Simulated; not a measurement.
Related calculations, starting from MoPbO4 (Wulfenite).

Symmetry: I4_1/a, No. 88, tetragonal system. The conventional cell has a = 5.431 Å, b = 5.431 Å, c = 12.107 Å, α = 90.00°, β = 90.00°, γ = 90.00°. Nearest to Mo lie 4 O at 1.77 Å. Pb has 8 O at 2.61 to 2.63 Å nearest. O has 1 Mo at 1.77 Å and 2 Pb at 2.61 to 2.63 Å nearest. Farther neighbours and most contacts between anions are not listed.

```cif
data_structure
_symmetry_space_group_name_H-M 'P 1'
_symmetry_Int_Tables_number 1
_cell_length_a 7.1687
_cell_length_b 7.1687
_cell_length_c 7.1687
_cell_angle_alpha 135.480
_cell_angle_beta 135.480
_cell_angle_gamma 64.786
_cell_volume 178.56
loop_
_atom_site_label
_atom_site_type_symbol
_atom_site_fract_x
_atom_site_fract_y
_atom_site_fract_z
_atom_site_occupancy
Mo1 Mo 0.25000 0.75000 0.50000 1
Mo2 Mo 0.50000 0.50000 0.00000 1
Pb3 Pb 0.75000 0.25000 0.50000 1
Pb4 Pb 0.00000 0.00000 0.00000 1
O5 O 0.03230 0.90410 0.59860 1
O6 O 0.65410 0.55550 0.37180 1
O7 O 0.30550 0.43370 0.40140 1
O8 O 0.18370 0.28230 0.62820 1
O9 O 0.71770 0.34590 0.90140 1
O10 O 0.09590 0.69450 0.12820 1
O11 O 0.44450 0.81630 0.09860 1
O12 O 0.56630 0.96770 0.87180 1
```

The cell and positions come from the Crystallography Open Database and are kept as given unless a step says otherwise. Spin-orbit coupling is left out unless a run names it.

G0W0 on r2SCAN, 4×4×4 mesh, hard PAW files, bands and screening cutoff raised together. Program: an electronic-structure code.

| run | 1000 / bands | G0W0 gap (eV) |
| --- | --- | --- |
| 2714 bands, 350 eV | 0.3685 | 4.380 |
| 1662 bands, 250 eV | 0.6017 | 4.357 |
| 465 bands, 100 eV | 2.151 | 4.242 |

Fit the values against 1000 / bands by a straight line and predict the withheld run, 958 bands, 170 eV (1000 / bands = 1.044). How good is the prediction?

Least squares: the means are x = 1.04 and y = 4.326 eV; Σ(x − x̄)(y − ȳ) = -0.1428 and Σ(x − x̄)² = 1.876, so the slope is -0.0761.

G0W0: 4.405 −0.0761 x eV, with an r.m.s. residual of 0.002 eV. It predicts 4.326 eV; the run gave 4.304 eV, a miss of −0.022 eV, 16 % of the range of the series.

With all rows in place the slope between neighbours lies between -0.1188 and -0.05611, so the series is no line and its intercept is not to be trusted; the two rows nearest to it give 4.416 eV.

Limits: not at the basis limit; no spin-orbit coupling.

[Paths, hosts, dates, memory and timing lines, banners, echoed tables and standing remarks are left out of the program output.]

Measured cost of this study's runs, whether or not they are used above (G0W0, r2SCAN, MoPbO4, 12 atoms, k-mesh 4×4×4, cutoff 1050 eV, contour deformation), all on 1 × NVIDIA H100 80GB HBM3 (shared by up to 3 runs) with 4 threads of AMD EPYC 7R13 (Zen 3), shared host:

| empty bands | screening cutoff | wall time |
| --- | --- | --- |
| 405 | 100 eV | 2 min |
| 898 | 170 eV | 4 min |
| 1602 | 250 eV | 6.6 min |
| 2654 | 350 eV | 14 min |

[Logs are printed without paths, hosts, clocks, repeated set-up lines and the standing remarks that a program may print on its own settings, such as how far it seeks lower states.]

[Runs of the session that timed out or met a known fault of the program may be left out.]

[Cells called generated may have been cut or substituted from an entry of the Crystallography Open Database or the Materials Project.]

[Hosts, paths, dates, database ids (printed as entryN), source tags and the programs' standing remarks are cut or masked in the printed files.]
